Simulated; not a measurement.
# V_O (site 1) in HfO2 (P2_1/c), charge 0, part 2 of 2

One charge state (0) of a vacancy in HfO2 (P2_1/c), run in a cell of 24 host atoms with 1 O taken out.

Plane-wave PAW DFT, r2SCAN; relaxation and single points of a defect supercell.

So far: The structure; Relaxing the atoms, r2SCAN.

### 3. Levels and charges at this geometry

Level of this step: plane-wave PAW DFT, r2SCAN; single point of a neutral defect supercell on the structure relaxed with r2SCAN; PAW set soft_1.

Defect states can disperse in a cell of this size, so the energy is taken again at a 2×2×2 shifted mesh, on the relaxed structure. This run also reports how far each state near the gap is spread.

The sampling is now a 2×2×2 shifted mesh.

q0.point/input.yaml reads:

```yaml
crystal:
  checkpoint: "../q0.relax.run"
  host: checkpoint
basis:
  ecutwfc: 500
  xc_grid: 2
hamiltonian:
  xc: r2scan
  pseudopotentials: { kind: paw, paw: { folder: soft_1 } }
kpoints:
  mp_grid: { grid: [2, 2, 2], shift: [0.5, 0.5, 0.5] }
scf:
  occupations: { method: fermi_dirac, width: 0.01 }
  max_iter: 100
output:
  forces: true
  eigenvalues: true
  charged_corrections:
    epsilon: [[5.04, 0.0, 0.14], [0.0, 5.07, 0.0], [0.14, 0.0, 4.75]]
    static_epsilon: [[20.65, 0.0, 1.35], [0.0, 18.84, 0.0], [1.35, 0.0, 15.26]]
    defect_position: [0.529578, 0.626159, 0.303898]
  eigenstates: { localisation: true }
  populations: true
  band_densities: [{ bands: [v1, v1] }, { bands: [c1, c1] }]
  write_density: true
  write_potential: true
  volumetric_format: npy
  elf: true
checkpoint:
  read: "../q0.relax.run"
  write: "../q0.point.run"
  compress: false
  write_wavefunctions: false
  write_every: 100000
```

Command:

```sh
dft run input.yaml --threads 4 --pin off --max-ram 7536MiB --backend cpu --events-out ev --progress --plain --runs-dir out
```

Numbers of over 12 decimals in the logs are rounded to 6 here.

Log:

```text
[...]
crystal.checkpoint: the structure is that of <dir>, a `relax` run, at its step 6: its result, under r2scan at a charge of 0 e; 23 atoms read, 0 with a starting moment; crystal.structure_sha256 for this input is
[...]
Crystal: 23 atoms, lattice volume = 276.914 Å³
Basis set: ecut = 500 eV, 7031 PW (Γ), exchange–correlation on 120×100×108 points (8 copies of the dense FFT grid, shifted against one another)
Bands: 179, of which v1, the nominal top of the filled ones, is band 149 counted from 1 (148 counted from 0)
Symmetry: 1 space group operations
[...]
k-points: 4 of 8 (time reversal used)
[...]
Stability of the state it starts from, as read at its close in the unpolarized treatment: not read negative (Ritz values of 1 − χ₀K, real part plus size of imaginary part, from 0.99 to 1.2, by its mixing steps under no symmetry)
[...]
SCF iter   8: F=-134444.328856 eV  HF=-134444.328856 eV  |F-HF|=3.26e-8  |Δ(HF+E_count)|=   4.14e-8  Δρ=4.64e-6  dr2=4.55e-8  dr2_τ=6.58e-9  ethr=3.36e-11  ⟨swp⟩=9.8  Hψ=5722  notcnv=0
SCF 1 converged in 8 iterations: F = -134444.328856 eV  dr2 = 4.55e-8
[...]
SCF converged after 8 iterations
Free energy (F): -134444.328856 eV
[...]
Internal energy: -134444.328856 eV  (E = F + TS)
E sigma→0 (E₀):  -134444.328856 eV
Fermi energy:    16.241677 eV
[...]
--- Forces (eV/Å), atoms counted from 1 ---
  atom   1  Hf    -0.16932041    -0.01412175    -0.00114937
  atom   2  Hf     0.08970867    -0.18319858    -0.08498615
  [... 1 atom left out ...]
  atom   4  Hf     0.20811631    -0.16907832    -0.11591210
  [... 1 atom left out ...]
  atom   6  Hf     0.31040561    -0.07511063    -0.21782869
  atom   7  Hf    -0.15633177    -0.29687398    -0.13935273
  [... 2 atoms left out ...]
  atom  10  O     -0.04680660    -0.09161384     0.02331806
  [... 4 atoms left out ...]
  atom  15  O     -0.01588580     0.07863099     0.13989544
  [... 1 atom left out ...]
  atom  17  O     -0.00579363    -0.02159903     0.12669701
  atom  18  O     -0.06357485     0.05414384     0.25225498
  [... 1 atom left out ...]
  atom  20  O     -0.04395625     0.10898062    -0.09966026
  atom  21  O     -0.01252922     0.04243667    -0.14181953
  atom  22  O      0.17473582     0.14399086     0.13079210
  [... 1 atom left out ...]
  max |Σ_I F_I| component: 1.37e-3 eV/Å
--- Band table (eV) ---
[...]
[... further k-points left out ...]
--- Löwdin populations: 23 sites ---
  site symbol       q [e]
     0     Hf     24.4962
     1     Hf     24.4967
  [... 1 atom left out ...]
     3     Hf     24.7182
  [... 1 atom left out ...]
     5     Hf     24.6977
     6     Hf     24.7077
  [... 2 atoms left out ...]
     9      O      6.7043
  [... 4 atoms left out ...]
    14      O      6.7227
  [... 1 atom left out ...]
    16      O      6.6759
    17      O      6.6796
  [... 1 atom left out ...]
    19      O      6.6793
    20      O      6.6736
    21      O      6.6711
  [... 1 atom left out ...]
  spilling = 0.002938 (of n_electrons = 298.000000)
--- Band densities, each state counted as filled ---
  window                                       electrons  max residual (eV)  cut levels
  bands: [v1, v1]                               2.000000             1.5e-9           0
  bands: [c1, c1]                               2.000000             2.9e-4           0
```

Wall time 20 s (4 threads of Arm Neoverse V2, shared host); peak memory 1.5 GiB.

The column dr2 measures how far the density is from self-consistency, as an energy; F and HF (Harris–Foulkes) agree once it is small.

Under r2SCAN at a 2×2×2 shifted mesh the largest force component on this structure is 0.33 eV/Å, so it isn't at rest in these settings.

From eigenstates.tsv, first k-point; energies on the run's zero. The participation number counts the atoms that a state is spread over, of 23; bands count from 0.

```tsv
spin	band	energy (eV)	occupation	participation	largest share on	share
both	143	11.397	2.00	11.0	O17	0.18
both	144	11.478	2.00	10.5	O22	0.22
both	145	11.569	2.00	12.5	O20	0.18
both	146	11.654	2.00	9.8	O19	0.20
both	147	11.943	2.00	9.5	O23	0.16
both	148	15.194	2.00	6.9	Hf6	0.23
both	149	17.063	0.00	11.6	Hf6	0.21
both	150	17.380	0.00	14.3	Hf2	0.14
both	151	17.488	0.00	15.2	Hf7	0.12
both	152	17.662	0.00	15.6	Hf1	0.12
both	153	17.884	0.00	13.7	Hf4	0.14
```

Under r2SCAN at the first k-point of a 2×2×2 shifted mesh, the highest filled state is spread over 7 of 23 atoms, and the lowest empty one, 1.87 eV above it, is spread over 12 of 23 atoms.

Valence electrons by atom (Löwdin), nearest atoms first, with the excess over far atoms of the same element, which can also hold differences between inequivalent host sites (the log counts sites from 0):

```tsv
atom	distance from the centre (Å)	electrons	excess
Hf6	2.04	24.698	0.197
Hf7	2.06	24.708	0.207
Hf4	2.13	24.718	0.218
O10	2.48	6.704	-0.005
O22	2.54	6.671	-0.039
O17	2.73	6.676	-0.034
O20	2.74	6.679	-0.031
O18	2.85	6.680	-0.030
```

Smooth density of the highest filled band in the bc plane at fractional x = 0.530, through the centre, with atoms of Hf and O within 0.45 Å of it.

Ten even steps from '_' (0.00 Å⁻³) to '@' (0.17 Å⁻³), each cell a mean:
```
____________________________::::::..__
__________________________..++==..____
____________________________--==::____
______________________________....____
______________________________________
__________________________..______....
________________________..--::____....
______________________....::==..____..
____..__....____________..::..________
__..--++..::..__..::::::..__--::______
____--##==--__..==++**##**::..::..____
____..::..::__::##%%%%@@@@%%--________
__________::..::##@@@@@@@@%%++::______
__________....__==%%@@@@@@%%++--..____
________________..==##@@@@%%++--..____
__________________..==##@@%%**--..____
____________________..==##%%**--..____
______________________..--++==::______
______________________________________
______________________..::----==::____
```
Columns run along b (6.7 Å), rows up along c (7.3 Å). Atoms in or near the plane, at fractional coordinates: Hf at (0.28, 0.44), Hf at (0.73, 0.99), Hf at (0.72, 0.56), O at (0.38, 0.69).

Smooth density of the lowest empty band in the bc plane at fractional x = 0.530, through the centre, with atoms of Hf and O within 0.45 Å of it.

Values in units of 1e-2 Å⁻³, 11 rows by 16 columns, each cell a mean:
```
0.1 0.3 1.1 3.1 4.8 3.2 0.9 0.2 0.1 0.2 0.5 3.5 7.8 3.8 0.7 0.1
0.1 0.2 0.4 1.1 2.3 2.5 1.4 0.6 0.3 0.2 0.3 1.0 2.8 3.0 1.3 0.4
0.1 0.0 0.0 0.1 0.1 0.3 0.4 0.4 0.6 1.1 1.2 0.6 0.2 0.3 0.5 0.3
0.3 0.1 0.1 0.1 0.2 1.0 1.0 0.2 0.2 1.2 3.8 4.2 1.4 0.2 0.3 0.7
0.5 0.4 0.5 0.6 0.4 0.4 0.6 0.5 0.7 1.7 2.7 3.5 2.0 0.3 0.2 0.5
0.2 0.3 0.8 1.1 0.9 0.5 0.4 0.3 0.4 1.1 2.3 1.7 1.2 0.8 0.3 0.2
0.2 0.1 0.3 0.5 0.7 0.5 0.5 0.4 0.3 0.2 0.2 0.3 0.8 1.0 0.6 0.3
0.1 0.0 0.0 0.0 0.1 0.3 0.4 0.5 0.4 0.2 0.2 0.2 0.3 0.3 0.2 0.1
0.3 0.6 0.6 0.4 0.2 0.2 0.4 0.5 0.5 0.5 0.4 0.4 0.4 0.3 0.2 0.1
0.5 1.7 3.9 3.8 1.6 0.6 0.3 0.2 0.6 1.2 1.8 2.0 1.8 0.9 0.4 0.3
0.1 0.6 2.4 4.0 2.1 0.5 0.3 0.1 0.2 0.8 1.7 2.9 3.1 1.5 0.5 0.2
```
Columns run along b (6.7 Å), rows up along c (7.3 Å). Atoms in or near the plane, at fractional coordinates: Hf at (0.28, 0.44), Hf at (0.73, 0.99), Hf at (0.72, 0.56), O at (0.38, 0.69).

Valence density in the bc plane at fractional x = 0.530, through the centre, with atoms of Hf and O within 0.45 Å of it. It is the smooth field of the valence electrons, not physical close to the nuclei.

Ten steps, logarithmic in the rise over the least value, from '_' (0 e/Å³) to '@' (41 e/Å³), each cell a mean:
```
__....--****--..______..--##@@%%++..__
______..--==--..________..--****==..__
________......________..__..::::::..__
__________....________________....____
________..::::::..____________........
..______..--==--::______..____..::----
--..____..--====--....::--::....::====
--::........------....==**##++::..----
::....::----::::......==##@@%%==....::
....::++####==....____::**%%%%++::____
____::++@@@@%%==..____..::++**==::____
..__..--##@@%%++::______....::::..__..
....__..==**##++::__________________..
......__..::--::..__________________..
......____......______________________
__________..::::..____________________
__________..::::::..____....__________
____..::....::::::......------..______
__..::====--..::::....::++####==..____
....::++**++::....____..++%%@@##--..__
```
Columns run along b (6.7 Å), rows up along c (7.3 Å). Atoms in or near the plane, at fractional coordinates: Hf at (0.28, 0.44), Hf at (0.73, 0.99), Hf at (0.72, 0.56), O at (0.38, 0.69).

From the caveats of place-levels on the r2SCAN run of this state at a 2×2×2 shifted mesh, each cut to its opening words:

- charge 0: the far atoms show a dipole or second moment of the defect's charge, for which the correction takes or leaves out 0.111 eV: further moments aren't read, and [...]
- charge 0: its displacements don't fall off away from the defect: farther atoms stand 0.026 Å off the host's places

### 4. Summary of results

```
charge                                                                 : 0
total moment                                                           : none, the run has no spin polarisation
energy gained in the first finished relaxation of this state as set up : 0.61 eV, from the randomly displaced start
largest displacement from the ideal sites                              : 0.13 Å
atoms nearest to the centre                                            : Hf 2.04, Hf 2.06, Hf 2.13, O 2.48, O 2.54, O 2.73, O 2.74 Å
highest filled state at the first k-point                              : spread over 7 of 23 atoms
lowest empty state at the first k-point                                : 1.87 eV above it, spread over 12 of 23 atoms
```

What this shows: At charge 0 the cell relaxes by 0.61 eV from its start (a figure that depends in part on that start) in its first finished relaxation; after the last one (r2SCAN) atoms stand up to 0.13 Å from the ideal sites; at the first k-point the highest filled state is spread over 7 of 23 atoms and the lowest empty one lies 1.87 eV above it. place-levels (r2SCAN) holds charge 0 at 0 μB, and puts (+1/0) at 3.46 eV and (0/−1) at 4.64 eV above the valence top, with a gap of 4.66 eV. The energy fell by 0.611 eV from the randomly displaced start; against the sites as typed, O23 ends farthest off, by 0.13 Å, once the mean shift is taken out. Limits: the images are only 6.7 Å apart; r2SCAN makes the gap too small and tends to spread out bound carriers; spin–orbit coupling, which can matter with heavy atoms, is left out; force components of up to 0.33 eV/Å remain in a run at the final settings.

[Logs are printed without paths, hosts, clocks, repeated set-up lines and the standing remarks that a program may print on its own settings, such as how far it seeks lower states.]

[Hosts, paths, dates, database ids (printed as entryN), source tags and the programs' standing remarks are cut or masked in the printed files.]

[A defect's name tells the site on which it was built; relaxed atoms can leave that site.]

[For some hosts the program warned that the k-mesh of the response run may be too coarse for force constants and the static dielectric constant; such warnings are not shown here.]
